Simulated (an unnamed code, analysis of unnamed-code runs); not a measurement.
# YPO4 (I4_1/amd):H_i (+1), core-level shifts

Aim: core-level binding energies of the atoms next to H_i in YPO4 (I4_1/amd), against far atoms. Model: a cell of 48 host atoms with 1 H put in, relaxed beforehand.

Calculated with the unnamed code; plane-wave PAW DFT, LDA; single point of a charged defect supercell with a full core hole on one atom.

## Step 1: Set-up

The cell holds 49 atoms: 8 Y, 8 P, 32 O and 1 H. Cell: a = 9.052 Å, b = 9.052 Å, c = 9.634 Å, α = 57.9°, β = 57.9°, γ = 64.3°. It derives from YPO4 (space group I4_1/amd). Nearest the centre at fractional (0.839, 0.286, 0.911): H49 at 0.80 Å, O28 at 1.55 Å, O35 at 1.65 Å, O17 at 1.95 Å, O40 at 1.95 Å, Y8 at 2.33 Å, Y1 at 2.38 Å, P15 at 2.78 Å. The cell carries charge +1.

Coordinates:

```xyz
49
Lattice="0.0000 6.8120 5.9613 6.8120 0.0000 5.9613 6.8120 6.8120 0.0000" Properties=species:S:1:pos:R:3 pbc="T T T"
Y    -0.1053    0.0289   -0.0182
Y     3.3824    3.4035    2.9745
Y     6.8118    6.8141    5.9473
Y    10.2110   10.1868    8.9738
Y    10.1871    6.8007    4.4982
Y     6.7967    3.4193    7.4598
Y     3.4156    6.8060    4.4132
Y     6.7620   10.2102    7.4569
P     6.7974    3.4088    4.4673
P    10.1762    6.8046    7.4421
P     6.8024   10.2271    4.4797
P     3.5038    6.7462    7.5187
P     3.3703    3.3834    0.0131
P     6.8067    6.8125    2.9614
P     3.4225    3.4393    5.9435
P     6.8035    6.8263    8.9468
O     6.7527    5.6124    2.0007
O    10.1030    9.0298    5.0307
O     6.7580    5.6255    7.9895
O     3.3124    8.9747    5.0335
O    11.3749    6.8446    6.4820
O     1.1879    3.4595    3.5176
O     4.5808    6.8691    6.4644
O     7.9936   10.2551    9.4587
O     5.5914    3.3550    3.5119
O     8.9862    6.7617    6.4796
O    12.4100   10.1662    9.4870
O     2.2093    6.3850    6.5879
O    10.2258    4.5755    5.0064
O     6.8640    8.0056    1.9909
O     3.5228    4.6182    4.9623
O     6.8508    8.0163    7.9753
O     8.9908    3.4309    6.9391
O     5.6055    6.8695    3.9203
O     9.0180   10.5258    6.8871
O     5.5855    6.8920    9.8912
O     3.2779    1.1657    2.4026
O     6.7577    4.6100    5.4268
O    10.1347    8.0134    8.3896
O     6.7570   11.4356    5.4347
O     6.8392    2.2132    5.4352
O     3.4144    5.6117    2.4432
O     6.8571    9.0316    5.4480
O    10.4109   12.3890    8.4784
O     8.0070    6.7599    3.9206
O     4.5834    3.3352    6.9322
O     7.9910    6.7869    9.9318
O     4.5743   10.1583    6.9294
H     8.9083   12.1653    6.6802
```

The cell's shortest repeat is 9.1 Å.

## Step 2: A core hole on one atom

The cell is charged (+1), so each hole is a run of its own, at one more unit of charge.

File core.qp1.Y_a/input.yaml:

```yaml
crystal:
  lattice:
    - [0.0, 6.81200322, 5.96132021]
    - [6.81200322, 0.0, 5.96132021]
    - [6.81200322, 6.81200322, 0.0]
  atoms:
    - { symbol: "Y", position: [0.0083235425, -0.01137791811, -0.00407787193] }
    - { symbol: "Y", position: [0.25102989231, 0.24793486233, 0.24860145746] }
    - { symbol: "Y", position: [0.49898568885, 0.49865492572, 0.50131876937] }
    - { symbol: "Y", position: [0.7508945825, 0.75444562409, 0.74452454134] }
    - { symbol: "Y", position: [0.12872531384, 0.62584675208, 0.8696096753] }
    - { symbol: Y_a, position: [0.37778091719, 0.87359061834, 0.12416620236] }
    - { symbol: "Y", position: [0.6190058415, 0.12129217008, 0.38011179036] }
    - { symbol: "Y", position: [0.87853307746, 0.37234099044, 0.62032078179] }
    - { symbol: P, position: [0.12596958566, 0.62341378101, 0.37443652073] }
    - { symbol: P, position: [0.37672661316, 0.87167672082, 0.62218991823] }
    - { symbol: P, position: [0.62710154543, 0.12435640687, 0.87423618975] }
    - { symbol: P, position: [0.86861542242, 0.39262584235, 0.12172956345] }
    - { symbol: P, position: [0.00206306788, 0.0001396462, 0.49462190685] }
    - { symbol: P, position: [0.2488032728, 0.24795824707, 0.75127030484] }
    - { symbol: P, position: [0.49973934253, 0.49727708839, 0.00514841618] }
    - { symbol: P, position: [0.75207719428, 0.7487253416, 0.25002570613] }
    - { symbol: O, position: [0.0841085689, 0.2515048627, 0.73978308851] }
    - { symbol: O, position: [0.34317819368, 0.5007139928, 0.98239656976] }
    - { symbol: O, position: [0.58698448654, 0.7532412063, 0.23883220828] }
    - { symbol: O, position: [0.83779755541, 0.00656703342, 0.47969260797] }
    - { symbol: O, position: [0.21114861292, 0.87620174437, 0.79363099692] }
    - { symbol: O, position: [0.46176778549, 0.12829726634, 0.04608422698] }
    - { symbol: O, position: [0.71016360642, 0.37423428585, 0.29822006947] }
    - { symbol: O, position: [0.95933124728, 0.62734366442, 0.54612011916] }
    - { symbol: O, position: [0.13040810358, 0.45870311416, 0.36210807875] }
    - { symbol: O, position: [0.38019949574, 0.7067459123, 0.61241926448] }
    - { symbol: O, position: [0.63101406476, 0.96041117434, 0.86137569189] }
    - { symbol: O, position: [0.85905328075, 0.24605584041, 0.07826751801] }
    - { symbol: O, position: [0.00517029355, 0.83463536532, 0.66650519037] }
    - { symbol: O, position: [0.25077481552, 0.08318766135, 0.92444632897] }
    - { symbol: O, position: [0.49660855663, 0.33580365238, 0.18134012119] }
    - { symbol: O, position: [0.75446677685, 0.58337686874, 0.42231804713] }
    - { symbol: O, position: [0.17391980427, 0.99010369253, 0.32974049398] }
    - { symbol: O, position: [0.42158876195, 0.2360331886, 0.58685410891] }
    - { symbol: O, position: [0.68832430157, 0.46697503916, 0.85685778814] }
    - { symbol: O, position: [0.9255126126, 0.73372058396, 0.08623165966] }
    - { symbol: O, position: [0.04647569506, 0.35655099354, 0.12464188719] }
    - { symbol: O, position: [0.29752646858, 0.61280188888, 0.3792202472] }
    - { symbol: O, position: [0.54796314313, 0.85937108206, 0.6284041317] }
    - { symbol: O, position: [0.7992437274, 0.1124210431, 0.87950193296] }
    - { symbol: O, position: [0.11631741353, 0.79541858883, 0.20857694905] }
    - { symbol: O, position: [0.36620087259, 0.04363462409, 0.45759308922] }
    - { symbol: O, position: [0.61655789209, 0.2973412057, 0.70927208288] }
    - { symbol: O, position: [0.85631215164, 0.56592708405, 0.96239392108] }
    - { symbol: O, position: [0.23729368996, 0.42037138266, 0.75505575912] }
    - { symbol: O, position: [0.48981557812, 0.67305234419, -0.00021165453] }
    - { symbol: O, position: [0.74464456387, 0.92139219887, 0.25167689227] }
    - { symbol: O, position: [0.99105943971, 0.17133283992, 0.50017438353] }
    - { symbol: H, position: [0.79935939376, 0.32123398398, 0.98649840511] }
total_charge: 2
basis:
  ecutwfc: 420
  xc_grid: 2
hamiltonian:
  xc: lda
  pseudopotentials: { kind: paw, core_hole: { Y_a: "3d" } }
kpoints:
  mp_grid: { grid: [1, 1, 1] }
magnetization:
  spin_polarized: true
  initial_magnetization: 0
  spin_locking: { lock_magnetization: hard }
scf:
  occupations: { method: fermi_dirac, width: 0.01 }
  max_iter: 80
output: {}
```

Command:

```bash
> dft run input.yaml --threads 4 --pin off --max-ram 7536MiB --backend cpu --events-out ev --progress --plain --runs-dir out
```

Numbers of over 12 decimals in the logs are rounded to 6 here.

The log of the run:

```text
[... repeated set-up lines and file paths are left out, and long positions are rounded to six places ...]
Engine: dft, aarch64-unknown-linux-gnu
Pseudopotentials: kind: paw
Pseudopotential: Y, paw, valence charge 11, recommended cutoff 420 eV (normal), Y.paw
Pseudopotential: Y_a, paw, valence charge 12, recommended cutoff 420 eV (normal), Y.paw, 3d core hole on 1 atom (core spin parallel to the valence's): core energy change +322.804044 eV an atom, in the total energy; scattering error 0.003 eV; [...]
Pseudopotential: P, paw, valence charge 5, recommended cutoff 420 eV (normal), P.paw
Pseudopotential: O, paw, valence charge 6, recommended cutoff 420 eV (normal), O.paw
Pseudopotential: H, paw, valence charge 1, recommended cutoff 420 eV (normal), H.paw
Several datasets of one element share the cell: Y, Y_a
Functional definition: SPW92
  exchange = slater_x
  correlation = pw_c
Crystal: 49 atoms, lattice volume = 553.251 Å³
Basis set: ecut = 420 eV, 10759 PW (Γ), exchange–correlation on 128×128×144 points (8 copies of the dense FFT grid, shifted against one another)
Bands: 209, of which v1, the nominal top of the filled ones, is band 160 counted from 1 (159 counted from 0)
Symmetry: 1 space group operations
Space group: P1 (ITA 1), of the structure as read, at distance tolerance 8.2e-5 Å
k-points: 1
Non-local potential: Y, projectors of the file, l = 0: 3, l = 1: 2, l = 2: 2, l = 3: 1
Non-local potential: Y_a, projectors of the file, l = 0: 3, l = 1: 2, l = 2: 2, l = 3: 1
Non-local potential: P, projectors of the file, l = 0: 2, l = 1: 2, l = 2: 2
Non-local potential: O, projectors of the file, l = 0: 2, l = 1: 2, l = 2: 1
Non-local potential: H, projectors of the file, l = 0: 2, l = 1: 1
PAW form: soft (Blöchl's): semilocal exchange-correlation on the pseudo side does not see the compensation charge
PAW frozen core: Y, regenerated for the run's functional, and the local potential with it (the file was generated under x = pbe(κ = 0.804, μ = 0.219515), c = pbe(β = 0.066725))
PAW frozen core: Y_a, regenerated for the run's functional, and the local potential with it (the file was generated under x = pbe(κ = 0.804, μ = 0.219515), c = pbe(β = 0.066725))
PAW frozen core: P, regenerated for the run's functional, and the local potential with it (the file was generated under x = pbe(κ = 0.804, μ = 0.219515), c = pbe(β = 0.066725))
PAW frozen core: O, regenerated for the run's functional, and the local potential with it (the file was generated under x = pbe(κ = 0.804, μ = 0.219515), c = pbe(β = 0.066725))
PAW one-centre angular grid: Y, 590 points (default); XC on 64 Gauss nodes
PAW one-centre angular grid: Y_a, 590 points (default); XC on its mesh's 2731 points in the sphere
PAW one-centre angular grid: P, 110 points (default); XC on 64 Gauss nodes
PAW one-centre angular grid: O, 110 points (default); XC on 64 Gauss nodes
PAW one-centre angular grid: H, 110 points (default); XC on 64 Gauss nodes
Initial density: superposition of atomic densities (chi_scale 0.1, normalization cell, long waves kept (reshape's long-wave potential 0.04 eV rms))
Initial wavefunctions: pseudopotential atomic-orbital guess
Functional: x = slater, c = lda
SCF iter   1: F=—  HF=-53513.115463 eV  |F-HF|=—  |Δ(HF+E_count)|=         —  Δρ=4.79e-2 (↑4.79e-2 ↓4.79e-2)  dr2=6.84e1  dr2_m=6.02e-10  M=0.000 μB ∫|m|=0.000 μB  β_m=0.30  ethr=3.10e-3  ⟨swp⟩=6.0  Hψ=1690  notcnv=0  defer=16
preconditioner: auto → Resta (q_TF=auto, 2.490 Å⁻¹)  ε∞=3.8  [insulator: Δε(μ)=3.704 eV  Ē_g=16.445 eV  σ=0.010 eV  W_gap=1.00  n_scr=152 (ndim 8)  ℏωp=27.5 eV  f_vac=0.000  D(μ)=0.00/eV (n_scr^D=0)  ε∞_Penn≈3.8]
spin=Collinear: Resta preconditioning applied to the charge; magnetization (m = ρ↑ − ρ↓) channel mixes plain (no charge-response kernel on spin).
SCF iter   2: F=—  HF=-53498.553667 eV  |F-HF|=—  |Δ(HF+E_count)|=    1.46e1  Δρ=2.83e-2 (↑2.83e-2 ↓2.82e-2)  dr2=2.60e1  dr2_m=6.02e-4  M=0.000 μB ∫|m|=0.041 μB  β_m=0.50  ethr=3.10e-3  ⟨swp⟩=2.0  Hψ=728  notcnv=0  defer=90
SCF iter   3: F=—  HF=-53490.024069 eV  |F-HF|=—  |Δ(HF+E_count)|=    8.53e0  Δρ=8.27e-3 (↑8.27e-3 ↓8.27e-3)  dr2=1.67e0  dr2_m=4.20e-6  M=0.000 μB ∫|m|=0.042 μB  β_m=0.57  ethr=3.10e-3  ⟨swp⟩=3.0  Hψ=661  notcnv=0  defer=90
SCF iter   4: F=—  HF=-53489.507232 eV  |F-HF|=—  |Δ(HF+E_count)|=   5.17e-1  Δρ=2.79e-3 (↑2.79e-3 ↓2.79e-3)  dr2=1.83e-1  dr2_m=5.97e-6  M=0.000 μB ∫|m|=0.043 μB  β_m=0.74  ethr=5.23e-4  ⟨swp⟩=5.0  Hψ=624  notcnv=0  defer=88
SCF iter   5: F=—  HF=-53489.468200 eV  |F-HF|=—  |Δ(HF+E_count)|=   3.90e-2  Δρ=9.02e-4 (↑9.02e-4 ↓8.98e-4)  dr2=1.50e-2  dr2_m=1.13e-7  M=0.000 μB ∫|m|=0.042 μB  β_m=0.74  ethr=5.73e-5  ⟨swp⟩=3.0  Hψ=539  notcnv=0  defer=88
SCF iter   6: F=—  HF=-53489.467500 eV  |F-HF|=—  |Δ(HF+E_count)|=   7.00e-4  Δρ=4.55e-4 (↑4.55e-4 ↓4.55e-4)  dr2=3.41e-3  dr2_m=2.26e-8  M=0.000 μB ∫|m|=0.042 μB  β_m=0.72  ethr=4.68e-6  ⟨swp⟩=3.0  Hψ=641  notcnv=0  defer=88
SCF iter   7: F=—  HF=-53489.467252 eV  |F-HF|=—  |Δ(HF+E_count)|=   2.48e-4  Δρ=1.08e-4 (↑1.08e-4 ↓1.08e-4)  dr2=2.58e-4  dr2_m=1.62e-9  M=0.000 μB ∫|m|=0.042 μB  β_m=0.76  ethr=1.06e-6  ⟨swp⟩=2.0  Hψ=626  notcnv=0  defer=88
SCF iter   8: F=—  HF=-53489.467296 eV  |F-HF|=—  |Δ(HF+E_count)|=   4.43e-5  Δρ=4.10e-5 (↑4.10e-5 ↓4.10e-5)  dr2=3.32e-5  dr2_m=4.70e-10  M=0.000 μB ∫|m|=0.042 μB  β_m=0.73  ethr=8.06e-8  ⟨swp⟩=2.0  Hψ=628  notcnv=0  defer=88
SCF iter   9: F=—  HF=-53489.468534 eV  |F-HF|=—  |Δ(HF+E_count)|=   1.24e-3  Δρ=1.54e-5 (↑1.54e-5 ↓1.54e-5)  dr2=4.58e-6  dr2_m=9.32e-11  M=0.000 μB ∫|m|=0.042 μB  β_m=0.74  ethr=1.04e-8  ⟨swp⟩=2.0  Hψ=716  notcnv=0  defer=88
SCF iter  10: F=—  HF=-53489.468534 eV  |F-HF|=—  |Δ(HF+E_count)|=   1.04e-7  Δρ=3.90e-6 (↑3.90e-6 ↓3.90e-6)  dr2=3.71e-7  dr2_m=3.19e-12  M=0.000 μB ∫|m|=0.042 μB  β_m=0.84  ethr=1.43e-9  ⟨swp⟩=2.0  Hψ=538  notcnv=0  defer=88
SCF iter  11: F=—  HF=-53489.468534 eV  |F-HF|=—  |Δ(HF+E_count)|=   1.36e-7  Δρ=2.91e-6 (↑2.91e-6 ↓2.91e-6)  dr2=1.40e-7  dr2_m=8.54e-13  M=0.000 μB ∫|m|=0.042 μB  β_m=0.71  ethr=3.13e-11  ⟨swp⟩=3.0  Hψ=1044  notcnv=0
SCF iter  12: F=-53489.468534 eV  HF=-53489.468534 eV  |F-HF|=4.73e-10  |Δ(HF+E_count)|=   2.80e-8  Δρ=5.11e-7 (↑5.11e-7 ↓5.11e-7)  dr2=5.76e-9  dr2_m=4.57e-13  M=0.000 μB ∫|m|=0.042 μB  ethr=3.13e-11  ⟨swp⟩=3.0  Hψ=850  notcnv=0
SCF 1 converged in 12 iterations: F = -53489.468534 eV  dr2 = 5.76e-9
  greatest PAW one-centre occupation: 0.995 electrons in one spin orbital (limit 2), on the Y atom at site 5 (counted from 0), in its partial waves of l = 0
SCF converged after 12 iterations
Stability checked in part: among states of this total moment the steps that led to this state did not find it unstable. No probe was made; neither looks for a lower state of another moment (fixed_total_moment; see scf.lower_state_search)
Magnetization: 0.0000 μB (160.0000 up, 160.0000 down)
Absolute magnetization: 0.0422 μB (∫|ρ↑−ρ↓|, with the PAW one-centre terms)
Spin contamination: 0.0002 ħ² per cell (⟨S²⟩ above its minimum at these occupations)
Per-site moments (μB) at R_I (Å): [(-4.213585733687913e-6, 0.911840), (-5.190315890530644e-6, 0.932833), (-3.4682862746260495e-6, 0.923658), [... 46 left out ...]
Free energy (F): -53489.468534 eV
Harris-Foulkes:  -53489.468534 eV  (|F-HF|=4.73e-10)
Internal energy: -53489.468534 eV  (E = F + TS)
E sigma→0 (E₀):  -53489.468534 eV
Fermi energy:    8.583034 (↑ 8.579706, ↓ 8.628301) eV
--- Per-component energies (eV) ---
  E_band       = -1178.143816
  E_kinetic    = 8782.446863
  E_local      = -16797.475411  (includes V_loc(G=0)·N_el)
  E_nonlocal   = 2301.601858
  E_hartree    = 5694.956631
  E_xc         = -4226.031451
  E_vxc        = -5118.552319  (∫ρ·V_xc dr)
  E_paw        = -30804.156629  (= ΣΔE_a)
  E_vpaw       = -1736.158092  (= ΣTr[D̂ρ^β])
  E_aug_tail   = 0.081111  (compensation charges beyond the density's cutoff)
  E_ewald      = -18770.042951
  E_core_change = 329.151444  (= ΣΔE_core)
  E_smearing   = -0.000000  (= −TS)
  E_closure    = -0.000000  (closes the sum)
  E_deformation_potential = 33.924639  (in the stress; not in F)
  Σ components = -53489.468534   (vs F -53489.468534, Δ=0.00e0)
```

It took 8.9 s on 4 threads of Arm Neoverse V1, shared host; peak memory 0.98 GiB; 32 s of CPU time.

## Step 3: The other atoms

The same input with the label on another atom. Differences of total energies between atoms of one element are shifts of the binding energy; the hole's own image term cancels, but its interaction with the images of the charged defect depends on where it sits, and is left in.

```csv
atom,shell,distance (Å),shift from the farthest atom (eV),time
O28,1s,1.55,+2.03,9.4 s
O35,1s,1.65,+0.28,8.9 s
O17,1s,1.95,-0.14,9.1 s
O40,1s,1.95,-0.19,9 s
O26,1s,5.23,+0.00,8.9 s
Y8,3d,2.33,+0.04,8.8 s
Y6,3d,5.35,+0.00,8.9 s
```

## Step 4: What came out

```json
{
 "shift of O 1s on O28, 1.5 Å from the centre": "+2.03 eV",
 "shift of O 1s on O35, 1.7 Å from the centre": "+0.28 eV",
 "shift of O 1s on O40, 1.9 Å from the centre": "-0.19 eV",
 "shift of O 1s on O17, 1.9 Å from the centre": "-0.14 eV"
}
```

What this shows: The largest shift is +2.03 eV, on O28: a higher binding energy, as for an atom that has lost valence charge or screens less. Total-energy differences hold the final-state screening. The far atom is only some ångströms off, so it stands for the bulk roughly; holes see their images. Keep in mind: sampling at the zone centre alone can move energies of charged and open-shell states by tenths of an eV or more in cells of this size; LDA makes the gap too small and tends to spread out bound carriers.

[Logs are printed without paths, hosts, clocks, repeated set-up lines and the standing remarks that a program may print on its own settings, such as how far it seeks lower states.]

[Hosts, paths, dates, database ids (printed as entryN), source tags and the programs' standing remarks are cut or masked in the printed files.]

[For some hosts the program warned that the k-mesh of the response run may be too coarse for force constants and the static dielectric constant; such warnings are not shown here.]
